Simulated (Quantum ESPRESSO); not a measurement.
# In K ELNES/XANES of InTe (Fm-3m) from DFT, part 2 of 2

What does one-electron theory with a core hole give for the In K edge of InTe (Fm-3m)?

Quantum ESPRESSO 7.5; X-ray absorption near-edge structure, plane-wave PAW PBEsol, one-electron final states by a Lanczos continued fraction.

So far. Step 2 (The field without a hole): The mesh shows no gap, so the system is treated as a metal and the core electron is put at the Fermi level (neutral cell). Step 3 (Spectrum without a core hole, In atom 2): Main maxima below 30 eV (height): 5.8 eV (1.12) and 26.8 eV (1.23). A K edge sees empty p states on the absorber.

### 6. Supercell with XCH, In atom 2

Level of this step: plane-wave PAW DFT, PBEsol, scalar-relativistic, self-consistent field (Quantum ESPRESSO).

The holes are 6.2 Å apart. The excited electron is kept in the cell, where it fills the lowest empty states and screens the hole.

scf.in

```
&control
   calculation='scf', prefix='x', pseudo_dir='../pp', outdir='tmp', tprnfor=.true.
/
&system
   ibrav=0, nat=8, ntyp=3, nbnd=48
   ecutwfc=41, ecutrho=240
   occupations='smearing', smearing='mv', degauss=0.015
/
&electrons
   conv_thr=8.0e-08, electron_maxstep=120
   mixing_beta=0.5
/
ATOMIC_SPECIES
Te 1.0 Te.pbesol-n-kjpaw.UPF
In0 1.0 In.pbesol-dn-kjpaw-1sch.UPF
In 1.0 In.pbesol-dn-kjpaw.UPF
CELL_PARAMETERS angstrom
  0.00000000 -6.16000000 0.00000000
  -6.16000000 0.00000000 0.00000000
  0.00000000 0.00000000 -6.16000000
ATOMIC_POSITIONS crystal
Te   0.50000000 0.50000000 0.50000000
Te   0.00000000 0.50000000 0.00000000
Te   0.50000000 0.00000000 0.00000000
Te   0.00000000 0.00000000 0.50000000
In0  0.00000000 0.00000000 0.00000000
In   0.50000000 0.00000000 0.50000000
In   0.00000000 0.50000000 0.50000000
In   0.50000000 0.50000000 0.00000000
K_POINTS automatic
4 4 4 0 0 0
```

Command:

```
$ OMP_NUM_THREADS=1 mpirun --oversubscribe --bind-to none -np 4 pw.x -nk 4 -in scf.in > scf.out
```

The program printed:

```text
     [... banner and references ...]
[banner, memory and clock lines left out]
using ibrav=0 with symmetry is DISCOURAGED, use correct ibrav instead

     G-vector sticks info

     bravais-lattice index     =            0
     lattice parameter (alat)  =      11.6407  a.u.
     unit-cell volume          =    1577.3887 (a.u.)^3
     number of atoms/cell      =            8
     number of atomic types    =            3
     number of electrons       =        77.00
     number of Kohn-Sham states=           48
     kinetic-energy cutoff     =      41.0000  Ry
     charge density cutoff     =     240.0000  Ry
     scf convergence threshold =      8.0E-08
     mixing beta               =       0.5000
     number of iterations used =            8  plain     mixing
     Exchange-correlation= SLA  PW   PSX  PSC
                           (   1   4  10   8   0   0   0)

     celldm(1)=  11.640713  celldm(2)=   0.000000  celldm(3)=   0.000000
     celldm(4)=   0.000000  celldm(5)=   0.000000  celldm(6)=   0.000000

     crystal axes: (cart. coord. in units of alat)
               a(1) = (   0.000000  -1.000000   0.000000 )
               a(2) = (  -1.000000   0.000000   0.000000 )
               a(3) = (   0.000000   0.000000  -1.000000 )

     reciprocal axes: (cart. coord. in units 2 pi/alat)
               b(1) = ( -0.000000 -1.000000 -0.000000 )
               b(2) = ( -1.000000 -0.000000 -0.000000 )
               b(3) = ( -0.000000 -0.000000 -1.000000 )

     PseudoPot. #1 for Te:     Pseudo is Projector augmented-wave + core cor, Zval =  6.0

     PseudoPot. #2 for In:     Pseudo is Projector augmented-wave + core cor, Zval = 14.0

[...]
Davidson diagonalization with overlap
     ethr =  1.56E-09,  avg # of iterations =  2.0

     End of self-consistent calculation

          k =-0.0000-0.0000-0.0000 (  6979 PWs)   bands (ev):

   -13.3399 -13.3399 -13.3178 -13.3178 -13.3178  -6.5375  -6.4602  -6.4602
    -6.3316  -6.3316  -6.3257  -6.3257  -6.3257  -6.3197  -6.2947  -6.2947
    -6.2947  -6.2711  -6.2711  -6.2711  -4.4466  -2.6434  -2.6434  -2.6098
     2.5996   2.8712   2.8712   2.8712   4.2464   4.2464   4.7927   4.7927
     4.7927   5.0125   5.0125   5.0125   5.8110   6.6048   6.6048   6.6048
    10.8561  10.8561  10.8561  13.0595  13.0595  13.0595  13.7005  13.7005

     [... bands of 9 further k-points ...]

     the Fermi energy is     8.4147 ev

!    total energy              =   -3038.66275420 Ry
     total all-electron energy =    -99305.222558 Ry
     estimated scf accuracy    <       0.00000005 Ry
     smearing contrib. (-TS)   =      -0.00240343 Ry
     internal energy E=F+TS    =   -3038.66035077 Ry

     The total energy is F=E-TS. E is the sum of the following terms:
     one-electron contribution =    -199.50537903 Ry
     hartree contribution      =     159.04013164 Ry
     xc contribution           =    -251.48705329 Ry
     ewald contribution        =    -392.99145640 Ry
     one-center paw contrib.   =   -2353.71659369 Ry

     convergence has been achieved in   8 iterations

     Forces acting on atoms (cartesian axes, Ry/au):

     atom    1 type  1   force =    -0.00000000   -0.00000000   -0.00000000
     atom    2 type  1   force =    -0.00000000   -0.00000000   -0.00000000
     atom    3 type  1   force =    -0.00000000   -0.00000000   -0.00000000
[...]
atom    7 type  3   force =    -0.00000000   -0.00000000   -0.00000000
     atom    8 type  3   force =    -0.00000000   -0.00000000   -0.00000000

     Total force =     0.000000     Total SCF correction =     0.000000

     XML data file, charge density, pseudopotentials, collected wavefunctions
```

The job ended after 53 s (4 MPI ranks of Arm Neoverse N1, shared host; peak memory 0.22 GiB).

Energy with the hole: -1351116.384 eV, cores included.

### 7. Spectrum with XCH, In atom 2

The Lanczos recursion gives the spectrum without computing empty bands; each polarisation needs a run of its own on the full k mesh. xe0 is set between filled and empty states, and states below it are cut, here at the Fermi level, which holds the excited electron. The file of filecore holds the core orbital, taken from the hole-free data set.

xspectra.in

```
&input_xspectra
   calculation='xanes_dipole', edge='K'
   prefix='x', outdir='tmp', xiabs=2, xe0=8.4147
   xonly_plot=.false., x_save_file='xanes.sav'
   xniter=3000, xcheck_conv=20, xerror=0.005
   xcoordcrys=.false., xepsilon(1)=1, xepsilon(2)=0, xepsilon(3)=0
/
&plot
   xnepoint=501, xemin=-10, xemax=70, terminator=.true., cut_occ_states=.true.
   xgamma=0.4
/
&pseudos
   filecore='../In.wfc'
/
&cut_occ
   cut_desmooth=0.1, cut_stepl=0.05, cut_stepu=0.05, cut_ierror=1e-5
/
4 4 4 0 0 0
```

Command:

```
$ OMP_NUM_THREADS=1 mpirun --oversubscribe --bind-to none -np 4 xspectra.x -nk 4 -in xspectra.in > xspectra.out
```

The program printed:

```text
     [... banner and references ...]
Reading input_file

     calculation: xanes_dipole

     xepsilon  [cartesian coordinates]:   1.000000   0.000000   0.000000

     xonly_plot: FALSE
        => complete calculation: Lanczos + spectrum plot

     filecore (core-wavefunction file): ../In.wfc

     main plot parameters:
        cut_occ_states: TRUE
        gamma_mode:  constant
        -> using xgamma [eV]:  0.40
        xemin [eV]: -10.00
        xemax [eV]:  70.00
        xnepoint:  501
        xe0 [eV]:   8.414700 (energy zero read in input file)

     WARNING: variable ef_r is obsolete

                      Reading SCF save directory: x.save

     tmp/x.save/

     Exchange-correlation= PBESOL
                           (   1   4  10   8   0   0   0)

     G-vector sticks info

                           Getting the Fermi energy

     From SCF save directory:
        ehomo [eV]:    8.7410 (highest occupied level)
        elumo [eV]:    9.0760 (lowest occupied level)
        ef    [eV]:    8.7410

     -> ef (in eV) will be written in x_save_file

                           Energy zero of the spectrum

     -> ef will NOT be used as energy zero of the spectrum
       (because xe0 read in input file)

     G-vector sticks info

     bravais-lattice index     =            0
     lattice parameter (alat)  =      11.6407  a.u.
     unit-cell volume          =    1577.3887 (a.u.)^3
     number of atoms/cell      =            8
     number of atomic types    =            3
     number of electrons       =        77.00
     number of Kohn-Sham states=           48
     kinetic-energy cutoff     =      41.0000  Ry
     charge density cutoff     =     240.0000  Ry
     Exchange-correlation= PBESOL
                           (   1   4  10   8   0   0   0)

     celldm(1)=  11.640713  celldm(2)=   0.000000  celldm(3)=   0.000000
     celldm(4)=   0.000000  celldm(5)=   0.000000  celldm(6)=   0.000000

     crystal axes: (cart. coord. in units of alat)
               a(1) = (   0.000000  -1.000000   0.000000 )
               a(2) = (  -1.000000   0.000000   0.000000 )
               a(3) = (   0.000000   0.000000  -1.000000 )

     reciprocal axes: (cart. coord. in units 2 pi/alat)
               b(1) = ( -0.000000 -1.000000 -0.000000 )
               b(2) = ( -1.000000 -0.000000 -0.000000 )
               b(3) = ( -0.000000 -0.000000 -1.000000 )

     PseudoPot. #1 for Te:     Pseudo is Projector augmented-wave + core cor, Zval =  6.0

     PseudoPot. #2 for In:     Pseudo is Projector augmented-wave + core cor, Zval = 14.0

     PseudoPot. #3 for In:     Pseudo is Projector augmented-wave + core cor, Zval = 13.0

     atomic species   valence    mass     pseudopotential
     Te                6.00     1.00000     Te( 1.00)
     In0              14.00     1.00000     In( 1.00)
     In               13.00     1.00000     In( 1.00)

     48 Sym. Ops., with inversion, found

   Cartesian axes

     site n.     atom                  positions (alat units)
         1        Te     tau(   1) = (  -0.5000000  -0.5000000  -0.5000000  )
         2        Te     tau(   2) = (  -0.5000000   0.0000000   0.0000000  )
         3        Te     tau(   3) = (   0.0000000  -0.5000000   0.0000000  )
         4        Te     tau(   4) = (   0.0000000   0.0000000  -0.5000000  )
         5        In0    tau(   5) = (   0.0000000   0.0000000   0.0000000  )
         6        In     tau(   6) = (   0.0000000  -0.5000000  -0.5000000  )
         7        In     tau(   7) = (  -0.5000000   0.0000000  -0.5000000  )
         8        In     tau(   8) = (  -0.5000000  -0.5000000   0.0000000  )

     number of k points=    64  Marzari-Vanderbilt smearing, width (Ry)=  0.0150
                       cart. coord. in units 2pi/alat
        k(    1) = (  -0.0000000  -0.0000000  -0.0000000), wk =   0.0312500
        k(    2) = (  -0.0000000  -0.0000000  -0.2500000), wk =   0.0312500
        k(    3) = (  -0.0000000  -0.0000000  -0.5000000), wk =   0.0312500
        k(    4) = (  -0.0000000  -0.0000000  -0.7500000), wk =   0.0312500
        k(    5) = (  -0.2500000  -0.0000000  -0.0000000), wk =   0.0312500
[...]
k(   62) = (  -0.7500000  -0.7500000  -0.2500000), wk =   0.0312500
        k(   63) = (  -0.7500000  -0.7500000  -0.5000000), wk =   0.0312500
        k(   64) = (  -0.7500000  -0.7500000  -0.7500000), wk =   0.0312500

     Dense  grid:    98985 G-vectors     FFT dimensions: (  60,  60,  60)

     Smooth grid:    55803 G-vectors     FFT dimensions: (  48,  48,  48)

     The potential is recalculated from file :
     tmp/x.save/charge-density

     Starting wfcs are   52 atomic wfcs
     Checking if some PAW data can be deallocated...

               Reading core wavefunction file for the absorbing atom

     ../In.wfc successfully read

                              Attributing the PAW radii
                     for the absorbing atom [units: Bohr radius]

        PAW proj 1: r_paw(l= 0)= 3.00  (1.5*r_cut)
        PAW proj 2: r_paw(l= 0)= 3.00  (1.5*r_cut)
        PAW proj 3: r_paw(l= 1)= 3.75  (1.5*r_cut)
        PAW proj 4: r_paw(l= 1)= 3.75  (1.5*r_cut)
        PAW proj 5: r_paw(l= 2)= 2.55  (1.5*r_cut)
        PAW proj 6: r_paw(l= 2)= 2.55  (1.5*r_cut)

        NB: The calculation will not necessary use all these r_paw values.
            - For a edge in the electric-dipole approximation,
              only the r_paw(l=1) values are used.
            - For a K edge in the electric-quadrupole approximation,
              only the r_paw(l=2) values are used.

            - For a L2 or L3 edge in the electric-quadrupole approximation,

              all projectors (s, p and d) are used.

                          Starting XANES calculation
                     in the electric dipole approximation

     Method of calculation based on the Lanczos recursion algorithm
        - STEP 1: Construction of a kpoint-dependent Lanczos basis,
          in which the Hamiltonian is tridiagonal (each 'iter'
          corresponds to the calculation of one more Lanczos vector)
        - STEP 2: Calculation of the cross-section as a continued fraction
          averaged over the k-points.

     ... Begin STEP 1 ...

        Radial transition matrix element(s) used in the calculation of the
        initial vector of the Lanczos basis (|tilde{phi}_abs> normalized)
        | For PAW proj. (l=1) #1: radial matrix element =   0.001075649
        | For PAW proj. (l=1) #2: radial matrix element =   0.001532649

NB: the    16 k-point are not all listed below because npool=  4
        |-------------------------------------------------------------
        ! k-point #     1:  (-0.0000, -0.0000, -0.0000),  0.0312,   1
        |-------------------------------------------------------------
 okvan= T
        |   Norm of the initial Lanczos vector: 0.18408423E-02
        |   Estimated error at iter     20:   1.01205740
        |   Estimated error at iter     40:   0.43407748
        |   Estimated error at iter     60:   0.36597355
        |   Estimated error at iter     80:   0.28518180
        |   Estimated error at iter    100:   0.29327581
[...]
!   => CONVERGED at iter    240 with error=  0.00306609
        |-------------------------------------------------------------
        ! k-point #     2:  (-0.0000, -0.0000, -0.2500),  0.0312,   1
        |-------------------------------------------------------------
 okvan= T
        |   Norm of the initial Lanczos vector: 0.18408424E-02
[...]
!   => CONVERGED at iter    480 with error=  0.00265479
        |-------------------------------------------------------------
     [... 13 further k-points ...]
        ! k-point #    16:  (-0.7500, -0.0000, -0.7500),  0.0312,   1
        |-------------------------------------------------------------
 okvan= T
        |   Norm of the initial Lanczos vector: 0.18408424E-02
[...]
|   Estimated error at iter    460:   0.00671975
        |   Estimated error at iter    480:   0.00508619
        |   Estimated error at iter    500:   0.00593886
        !   => CONVERGED at iter    520 with error=  0.00439190

     Results of STEP 1 successfully written in x_save_file
     x_save_file name:
     ->  xanes.sav
     x_save_file version:  2

     ... End STEP 1 ...

     ... Begin STEP 2 ...

     The spectrum is calculated using the following parameters:
        xe0 [eV]:    8.4147
        the occupied states are elimintate from the spectrum
        xemin [eV]: -10.00
        xemax [eV]:  70.00
        xnepoint:  501
        constant broadening parameter [eV]:    0.400
        Core level energy [eV]: -0.2794E+05
         (from electron binding energy of neutral atoms in X-ray data booklet)

     Cross-section successfully written in xanes.dat

     ... End STEP 2 ...

                                END JOB XSpectra
```

Run time: 1.7 min. Hardware: 4 MPI ranks; peak memory 0.17 GiB.

The In K spectrum, In atom 2, excited-electron core hole (neutral cell) (energy from the energy zero of the input (xe0, at the border of filled and empty states); intensity scaled to a mean of 1 over the first 20 eV; folded afterwards to Lorentzian half width 3.96 eV; the points at xe0, where the cut of filled states can leave a spike, are interpolated):

| E (eV) | intensity |
| --- | --- |
| -2.0 | 0.56 |
| -1.5 | 0.62 |
| -1.0 | 0.69 |
| -0.5 | 0.76 |
| 0.0 | 0.84 |
| 0.5 | 0.92 |
| 1.0 | 0.99 |
| 1.5 | 1.06 |
| 2.0 | 1.11 |
| 2.5 | 1.16 |
| 3.0 | 1.19 |
| 3.5 | 1.21 |
| 4.0 | 1.22 |
| 4.5 | 1.21 |
| 5.0 | 1.20 |
| 5.5 | 1.18 |
| 6.0 | 1.15 |
| 6.5 | 1.12 |
| 7.0 | 1.09 |
| 7.5 | 1.06 |
| 8.0 | 1.03 |
| 8.5 | 1.01 |
| 9.0 | 0.99 |
| 9.5 | 0.97 |
| 10.0 | 0.96 |
| 10.5 | 0.95 |
| 11.0 | 0.94 |
| 11.5 | 0.94 |
| 12.0 | 0.93 |
| 12.5 | 0.92 |
| 13.0 | 0.91 |
| 13.5 | 0.91 |
| 14.0 | 0.90 |
| 14.5 | 0.90 |
| 15.0 | 0.90 |
| 15.5 | 0.90 |
| 16.0 | 0.90 |
| 16.5 | 0.90 |
| 17.0 | 0.90 |
| 17.5 | 0.90 |
| 18.0 | 0.90 |
| 18.5 | 0.90 |
| 19.0 | 0.90 |
| 19.5 | 0.91 |
| 20.0 | 0.92 |
| 20.5 | 0.93 |
| 21.0 | 0.94 |
| 21.5 | 0.95 |
| 22.0 | 0.96 |
| 22.5 | 0.98 |
| 23.0 | 0.99 |
| 23.5 | 1.00 |
| 24.0 | 1.00 |
| 24.5 | 1.01 |
| 25.0 | 1.01 |
| 25.5 | 1.01 |
| 26.0 | 1.01 |
| 26.5 | 1.00 |
| 27.0 | 0.99 |
| 27.5 | 0.98 |
| 28.0 | 0.96 |
| 28.5 | 0.95 |
| 29.0 | 0.93 |
| 29.5 | 0.92 |
| 30.0 | 0.91 |
| 30.5 | 0.90 |
| 31.0 | 0.89 |
| 31.5 | 0.88 |
| 32.0 | 0.87 |

Main maxima below 30 eV (height): 4.1 eV (1.22) and 25.2 eV (1.01). 

### 8. Spectrum with XCH, other settings, In atom 2

A test of how far the spectrum depends on this setting.

Changed against the first core-hole run: k mesh from sound to coarse.

xspectra.in, as its differences from that of step 7:

```diff
@@ -17,2 +17,2 @@
 /
-4 4 4 0 0 0
+3 3 3 0 0 0
```

The program printed:

```text
     [... banner and references ...]
Reading input_file

     calculation: xanes_dipole

     xepsilon  [cartesian coordinates]:   1.000000   0.000000   0.000000

     xonly_plot: FALSE
        => complete calculation: Lanczos + spectrum plot

     filecore (core-wavefunction file): ../In.wfc

     main plot parameters:
        cut_occ_states: TRUE
        gamma_mode:  constant
        -> using xgamma [eV]:  0.40
        xemin [eV]: -10.00
        xemax [eV]:  70.00
        xnepoint:  501
        xe0 [eV]:   8.414700 (energy zero read in input file)

[...]
x_save_file name:
     ->  xanes.sav
     x_save_file version:  2

     ... End STEP 1 ...

     ... Begin STEP 2 ...

     The spectrum is calculated using the following parameters:
        xe0 [eV]:    8.4147
        the occupied states are elimintate from the spectrum
        xemin [eV]: -10.00
        xemax [eV]:  70.00
        xnepoint:  501
        constant broadening parameter [eV]:    0.400
        Core level energy [eV]: -0.2794E+05
         (from electron binding energy of neutral atoms in X-ray data booklet)

     Cross-section successfully written in xanes.dat

     ... End STEP 2 ...

                                END JOB XSpectra
```

Wall time 50 s (4 MPI ranks); peak memory 0.17 GiB; 3.3 min of CPU time.

These settings depart from the first run's and aren't meant as converged.

Against the first run the r.m.s. difference is 1 %. The highest intensity below 24 eV stays at 4.1 eV.

```csv
E (eV),first run,this run
-2.0,0.56,0.55
-0.5,0.76,0.76
1.0,0.99,1.00
2.5,1.16,1.16
4.0,1.22,1.21
5.5,1.18,1.18
7.0,1.09,1.09
8.5,1.01,1.01
10.0,0.96,0.95
11.5,0.94,0.93
13.0,0.91,0.92
14.5,0.90,0.90
16.0,0.90,0.89
17.5,0.90,0.89
19.0,0.90,0.91
20.5,0.93,0.94
22.0,0.96,0.96
23.5,1.00,0.98
25.0,1.01,1.00
26.5,1.00,1.00
28.0,0.96,0.97
29.5,0.92,0.92
31.0,0.89,0.88
```

### 9. What the core hole does

Both curves are counted from their own zero, so only the shift of weight within the empty states shows.

```csv
E (eV),no hole,XCH
-2.0,0.42,0.56
-1.0,0.51,0.69
0.0,0.62,0.84
1.0,0.75,0.99
2.0,0.88,1.11
3.0,0.98,1.19
4.0,1.06,1.22
5.0,1.10,1.20
6.0,1.12,1.15
7.0,1.10,1.09
8.0,1.08,1.03
9.0,1.05,0.99
10.0,1.03,0.96
11.0,1.01,0.94
12.0,1.00,0.93
13.0,0.99,0.91
14.0,0.98,0.90
15.0,0.99,0.90
16.0,1.00,0.90
17.0,1.01,0.90
18.0,1.02,0.90
19.0,1.03,0.90
20.0,1.04,0.92
21.0,1.06,0.94
22.0,1.10,0.96
23.0,1.13,0.99
24.0,1.17,1.00
25.0,1.20,1.01
26.0,1.22,1.01
27.0,1.23,0.99
28.0,1.22,0.96
29.0,1.20,0.93
30.0,1.17,0.91
31.0,1.15,0.89
32.0,1.13,0.87
```

With each curve scaled to its own mean, the area from −2 to 6 eV with the hole is 8.1 against 6.7, and the centre of weight from −1 to 20 eV moves by -0.7 eV: the hole pulls the absorber's empty states down.

### 10. Runs not followed above

These runs aren't followed: redraws of a spectrum that repeat one shown, runs with a planted fault or a state judged unsound, or a program's part that gave no sound spectrum.

| program | step | status | elapsed |
| --- | --- | --- | --- |
| Quantum ESPRESSO | no core hole, redrawn | converged | 6.3 s |
| Quantum ESPRESSO | spectrum with XCH, redrawn | converged | 1.7 s |
| Quantum ESPRESSO | spectrum with XCH, redrawn | converged | 1.7 s |

### 11. Results

```json
{"absorber and edge": "In K, atom 2 of the ground-state input (counted from 1)", "surroundings": "6 Te at 3.08 Å (octahedral, site symmetry m-3m)", "highest intensity below 24 eV": "4.1 eV above the zero, height 1.22"}
```

In words: The In K edge of atom 2, with 6 Te at 3.08 Å (octahedral, site symmetry m-3m), has its highest intensity of the first 24 eV at 4.1 eV above the zero, 1.2 times the mean level of the first 20 eV (Lorentzian half width 3.96 eV (not a setting of the program: the run's 0.4 eV curve was folded afterwards with a further Lorentzian)). With each curve scaled to its own mean, the area from −2 to 6 eV with the hole is 8.1 against 6.7, and the centre of weight from −1 to 20 eV moves by -0.7 eV: the hole pulls the absorber's empty states down. The primitive cell holds an odd number of electrons, so a spin-paired run has to come out metallic; that is right for a metal, but some such compounds are magnetic or distorted insulators. The holes are only 6.2 Å apart, so the shape is probably not converged with cell size; no larger cell was run here. The structure is a published determination, not relaxed.

[Banner, clock and machine lines of the logs are left out without a mark of their own.]

[Logs are printed without paths, hosts, clocks, repeated set-up lines and the standing remarks that a program may print on its own settings, such as how far it seeks lower states.]

[Hosts, paths, dates, database ids (printed as entryN), source tags and the programs' standing remarks are cut or masked in the printed files.]

[Lists of maxima count a maximum above −3 eV only where it reaches 4 % of the highest in the window and stands out from its surroundings by 2 % of it (1.5 % where it reaches 55 %); shoulders and weaker maxima are passed over, and of the rest the first, up to two pre-edge ones and the few strongest are named.]
